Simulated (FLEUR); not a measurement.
# Sm2SeO2: parallel and opposed starts, part 3 of 3

A self-consistent run ends on one state, which hangs on the start. Several orders of Sm2SeO2 are started in FLEUR and their energies compared.

FLEUR MaX-R8.1; PBE with U = 6.7 eV, J = 0.7 eV on Sm f; all-electron FLAPW, Dirac cores, scalar-relativistic bands.

So far. Step 2 (Order 1, typed as ferro ++): After 43 cycles the largest moment stands at 5.01 μB. Step 3 (Order 2, typed as antiferro +-): It lies 1.95 meV a seeded atom under the first start, and its largest moment is 5.02 μB against 5.01 μB.

### Step 5. Spin–orbit coupling, moments along [001]

Level of this step: PBE with U = 6.7 eV, J = 0.7 eV on Sm f; all-electron FLAPW, Dirac cores, scalar-relativistic bands with spin-orbit coupling (FLEUR).

Spin–orbit coupling ties the spins to the lattice and lets orbital moments form.

A new self-consistent run of the start antiferro +-, with the moments along z. Here n_mmp_mat seeds f states of whole m by Hund's three rules.

File inp.xml:

```
<?xml version="1.0" encoding="UTF-8" standalone="no"?>
<fleurInput fleurInputVersion="0.39">
   <comment>
      Sm2SeO2
   </comment>
   <calculationSetup>
      <cutoffs Kmax="3.95" Gmax="11.9" GmaxXC="11.9" numbands="160"/>
      <scfLoop itmax="130" minDistance="0.0001" maxIterBroyd="15" imix="Anderson" alpha="0.05" precondParam="0.0" spinf="2.0" sdNocoIR="T"/>
      <coreElectrons ctail="T" frcor="F" kcrel="0" coretail_lmax="0"/>
      <xcFunctional name="pbe" relativisticCorrections="F"/>
      <magnetism jspins="2"/>
      <soc l_soc="T" theta="0.0" phi="0.0" spav="F"/>
      <expertModes spex="0" secvar="F"/>
      <geometryOptimization l_f="F" forcealpha="1.0" forcemix="BFGS" epsdisp="0.00001" epsforce="0.00001"/>
      <ldaU l_linMix="F" mixParam="0.05" spinf="1.0"/>
   </calculationSetup>
   <cell>
      <bzIntegration valenceElectrons="60.0" mode="hist" fermiSmearingEnergy="0.00183747">
         <kPointListSelection listName="default-1"/>
         <xi:include xmlns:xi="http://www.w3.org/2001/XInclude" href="kpts.xml"> </xi:include>
      </bzIntegration>
      <xi:include xmlns:xi="http://www.w3.org/2001/XInclude" href="sym.xml"> </xi:include>
      <bulkLattice scale="1.0">
         <bravaisMatrix>
            <row-1>    7.4001675039147026     0.0000000000000000     0.0000000000000000</row-1>
            <row-2>   -3.7000837519667997     6.4087330506479416     0.0000000000000000</row-2>
            <row-3>    0.0000000000000000     0.0000000000000000    13.0617869732351988</row-3>
         </bravaisMatrix>
      </bulkLattice>
   </cell>
   <atomSpecies>
      <species name="Samarium (5.002" element="Sm" atomicNumber="62">
         <mtSphere radius="2.69" gridPoints="889" logIncrement="0.015"/>
         <atomicCutoffs lmax="10" lnonsphr="8"/>
         <electronConfig flipSpins="F">
            <coreConfig>(1s1/2) (2s1/2) (2p1/2) (2p3/2) (3s1/2) (3p1/2) (3p3/2) (4s1/2) (3d3/2) (3d5/2) (4p1/2) (4p3/2) (4d3/2) (4d5/2)</coreConfig>
            <valenceConfig>(5s1/2) (5p1/2) (5p3/2) (6s1/2) (4f5/2) (4f7/2)</valenceConfig>
            <stateOccupation state="(4f5/2)" spinUp="2.0724285714286" spinDown="0.499"/>
            <stateOccupation state="(4f7/2)" spinUp="3.4285714285714" spinDown="0.0"/>
         </electronConfig>
         <energyParameters s="6" p="6" d="5" f="4"/>
         <ldaU l="3" U="6.7" J="0.7" l_amf="F"/>
         <lo type="SCLO" l="0" n="5" eDeriv="0"/>
         <lo type="SCLO" l="1" n="5" eDeriv="0"/>
      </species>
      <species name="Samarium (-5.002" element="Sm" atomicNumber="62">
         <mtSphere radius="2.69" gridPoints="889" logIncrement="0.015"/>
         <atomicCutoffs lmax="10" lnonsphr="8"/>
         <electronConfig flipSpins="F">
            <coreConfig>(1s1/2) (2s1/2) (2p1/2) (2p3/2) (3s1/2) (3p1/2) (3p3/2) (4s1/2) (3d3/2) (3d5/2) (4p1/2) (4p3/2) (4d3/2) (4d5/2)</coreConfig>
            <valenceConfig>(5s1/2) (5p1/2) (5p3/2) (6s1/2) (4f5/2) (4f7/2)</valenceConfig>
            <stateOccupation state="(4f5/2)" spinUp="0.499" spinDown="2.0724285714286"/>
            <stateOccupation state="(4f7/2)" spinUp="0.0" spinDown="3.4285714285714"/>
         </electronConfig>
         <energyParameters s="6" p="6" d="5" f="4"/>
         <ldaU l="3" U="6.7" J="0.7" l_amf="F"/>
         <lo type="SCLO" l="0" n="5" eDeriv="0"/>
         <lo type="SCLO" l="1" n="5" eDeriv="0"/>
      </species>
      <species name="Selenium (Se)" element="Se" atomicNumber="34">
         <mtSphere radius="2.8" gridPoints="925" logIncrement="0.014"/>
         <atomicCutoffs lmax="10" lnonsphr="8"/>
         <electronConfig flipSpins="F">
            <coreConfig>(1s1/2) (2s1/2) (2p1/2) (2p3/2) (3s1/2) (3p1/2) (3p3/2)</coreConfig>
            <valenceConfig>(4s1/2) (3d3/2) (3d5/2) (4p1/2) (4p3/2)</valenceConfig>
            <stateOccupation state="(4p1/2)" spinUp="0.666667" spinDown="0.666667"/>
            <stateOccupation state="(4p3/2)" spinUp="1.333333" spinDown="1.333333"/>
         </electronConfig>
         <energyParameters s="4" p="4" d="3" f="4"/>
      </species>
      <species name="Oxygen (O)" element="O" atomicNumber="8">
         <mtSphere radius="1.52" gridPoints="503" logIncrement="0.021"/>
         <atomicCutoffs lmax="6" lnonsphr="4"/>
         <electronConfig flipSpins="F">
            <coreConfig>(1s1/2)</coreConfig>
            <valenceConfig>(2s1/2) (2p1/2) (2p3/2)</valenceConfig>
            <stateOccupation state="(2p1/2)" spinUp="0.666667" spinDown="0.666667"/>
            <stateOccupation state="(2p3/2)" spinUp="1.333333" spinDown="1.333333"/>
         </electronConfig>
         <energyParameters s="2" p="2" d="3" f="4"/>
      </species>
   </atomSpecies>
   <atomGroups>
      <atomGroup species="Samarium (5.002">
         <relPos label="                   1">1.000/3.000 -1.000/3.000 .2900000000</relPos>
         <force calculate="T" relaxXYZ="TTT"/>
      </atomGroup>
      <atomGroup species="Samarium (-5.002">
         <relPos label="                   2">-1.000/3.000 1.000/3.000 -.2900000000</relPos>
         <force calculate="T" relaxXYZ="TTT"/>
      </atomGroup>
      <atomGroup species="Selenium (Se)">
         <relPos label="                   3">.0000000000 .0000000000 .0000000000</relPos>
         <force calculate="T" relaxXYZ="TTT"/>
      </atomGroup>
      <atomGroup species="Oxygen (O)">
         <relPos label="                   4">1.000/3.000 -1.000/3.000 -.3800000000</relPos>
         <force calculate="T" relaxXYZ="TTT"/>
      </atomGroup>
      <atomGroup species="Oxygen (O)">
         <relPos label="                   5">-1.000/3.000 1.000/3.000 .3800000000</relPos>
         <force calculate="T" relaxXYZ="TTT"/>
      </atomGroup>
   </atomGroups>
   <output dos="F" band="F" slice="F">
      <bandDOS minEnergy="-.5*Htr" maxEnergy="0.5*Htr" sigma="0.015" storeEVData="T"/>
      <plotting iplot="0" polar="F">
         <plot TwoD="T" vec1="  1.0  0.0  0.0" vec2="  0.0  1.0  0.0" vec3="  0.0  0.0  1.0" zero="  0.0  0.0  0.0" file="plot"/>
      </plotting>
      <moessbauerParams electricFieldGradient="F" isomerShift="F" coreHyperfine="F" valenceHyperfine="F"/>
   </output>
</fleurInput>
```

File crystal.txt:

```
Sm2SeO2
&input film=F cartesian=F /
3.91599999999  0.00000000000  0.00000000000
-1.95800000000  3.39135548121  0.00000000000
0.00000000000  0.00000000000  6.91200000000
1.8897261246
1.0 1.0 1.0

5
62 0.33333333333  0.66666666667  0.29000000000 : 5.002
62 0.66666666667  0.33333333333  0.71000000000 : -5.002
34 0.00000000000  0.00000000000  0.00000000000
8 0.33333333333  0.66666666667  0.62000000000
8 0.66666666667  0.33333333333  0.38000000000

&soc 0.0000000 0.0000000 /
&kpt div1=6 div2=6 div3=6 gamma=T /
```

Started as:

```
> OMP_NUM_THREADS=1 inpgen -f crystal.txt > inpgen.log  # inp.xml is then edited as shown
> OMP_NUM_THREADS=1 mpirun -n 4 fleur_MPI > fleur.log
```

Output:

```text
[banner, memory and clock lines left out]
Welcome to FLEUR        (www.flapw.de)
      MaX-Release 8.1          (www.max-centre.eu)

 ========== k-point set info ==========
 Selected k-point list: default-1
 k-point list type: mesh
 6 x 6 x 6
 Number of k points: 84

 [... set-up left out ...]
 Iteration:     1   Distance:      34.03703960 me/bohr^3
 Iteration:     2   Distance:      29.55902614 me/bohr^3
 Iteration:     3   Distance:      16.45989606 me/bohr^3
 Iteration:     4   Distance:      14.03495236 me/bohr^3
 Iteration:     5   Distance:       6.02875855 me/bohr^3
 Iteration:     6   Distance:       8.28297496 me/bohr^3
 Iteration:     7   Distance:       4.53985210 me/bohr^3
 Iteration:     8   Distance:       1.65792660 me/bohr^3
[... lines left out ...]
[... 37 iterations left out ...]
[... lines left out ...]
 Iteration:    52   Distance:       0.21175488 me/bohr^3
 Iteration:    53   Distance:       0.16349664 me/bohr^3
 Iteration:    54   Distance:       0.12413464 me/bohr^3
 Iteration:    55   Distance:       0.13281304 me/bohr^3
 Iteration:    56   Distance:       0.17051102 me/bohr^3
 Iteration:    57   Distance:       0.28322071 me/bohr^3

--- out.xml (last complete iteration) ---
<iteration numberForCurrentRun="   57" overallNumber="   57">
         [... left out ...]
         <bandgap value="0.6733020550" units="eV"/>
         <sumValenceSingleParticleEnergies value="-18.7633210665" units="Htr"/>
         <FermiEnergy value="0.3323148317" units="Htr"/>
         [... left out ...]
         <magneticMomentsInMTSpheres units="muBohr">
            <globalMagMoment atomType="1" vec="0.00000   0.00000   5.01430"/>
            <globalMagMoment atomType="2" vec="0.00000   0.00000  -5.01431"/>
            <globalMagMoment atomType="3" vec="0.00000   0.00000   0.00001"/>
            <globalMagMoment atomType="4" vec="0.00000   0.00000   0.01759"/>
            <globalMagMoment atomType="5" vec="0.00000   0.00000  -0.01758"/>
         </magneticMomentsInMTSpheres>
         <orbitalMomentsInMTSpheres units="muBohr">
            <globalMagMoment atomType="1" vec="0.00000   0.00000  -4.83505"/>
            <globalMagMoment atomType="2" vec="0.00000   0.00000   4.83501"/>
            <globalMagMoment atomType="3" vec="0.00000   0.00000   0.00000"/>
            <globalMagMoment atomType="4" vec="0.00000   0.00000  -0.00912"/>
            <globalMagMoment atomType="5" vec="0.00000   0.00000   0.00912"/>
         </orbitalMomentsInMTSpheres>
         [... left out ...]
         <totalEnergy value="   -23450.5701675457" units="Htr">
            <sumOfEigenvalues value="   -14331.0056085208">
               <coreElectrons value="-14312.2422874543"/>
               <valenceElectrons value="-18.7633210665"/>
            </sumOfEigenvalues>
         [... left out ...]
            <freeEnergy value="-23450.5701703208"/>
            <extrapolationTo0K value="-23450.5701689332"/>
         </totalEnergy>
         [... left out ...]
         <ldaUDensityMatrixConvergence>
            <distance spin="1" distance="0.030450"/>
            <distance spin="2" distance="0.030493"/>
         </ldaUDensityMatrixConvergence>
         <densityConvergence units="me/bohr^3">
            <chargeDensity spin="1" distance="0.2002633601"/>
            <chargeDensity spin="2" distance="0.2001753984"/>
            <overallChargeDensity distance="0.2830852141"/>
            <spinDensity distance="0.2832207064"/>
         </densityConvergence>
      </iteration>
```

Elapsed: 20 min, on 4 MPI ranks of Intel Xeon 6975P-C (Granite Rapids), shared host; peak memory 1.2 GiB.

The run was cut off at its time limit.

After 57 cycles the density distance stands at 0.28 me/bohr³, above the threshold of 0.0001.

### Step 6. Outcome

* lowest state found: antiferromagnetic (typed antiferro +-)
* largest site spin moment: 5.02 μB
* next finished state: ferromagnetic, 1.95 meV a seeded atom higher

In words: The lowest state found is antiferromagnetic, reached from the start antiferro +-, with moments up to 5.02 μB. The two lowest states lie so close that the mesh, the functional or spin–orbit coupling could swap them. The self-consistent run with spin–orbit coupling gave no result. Only 2 starts were tried; other patterns of signs, canted and longer-period orders were not. Open f shells have many stationary orbital fillings, so the state need not be the lowest, and spin-only moments miss the orbital part.

[Logs and program files are shortened in this print: banners, set-up blocks, solver, clock and traceback lines can be left out without a mark of their own.]

[Logs are printed without paths, hosts, clocks, repeated set-up lines and the standing remarks that a program may print on its own settings, such as how far it seeks lower states.]

[Hosts, paths, dates, database ids (printed as entryN), source tags and the programs' standing remarks are cut or masked in the printed files.]

[Where a cell is said to come from a database of computed structures, the database is the Materials Project.]
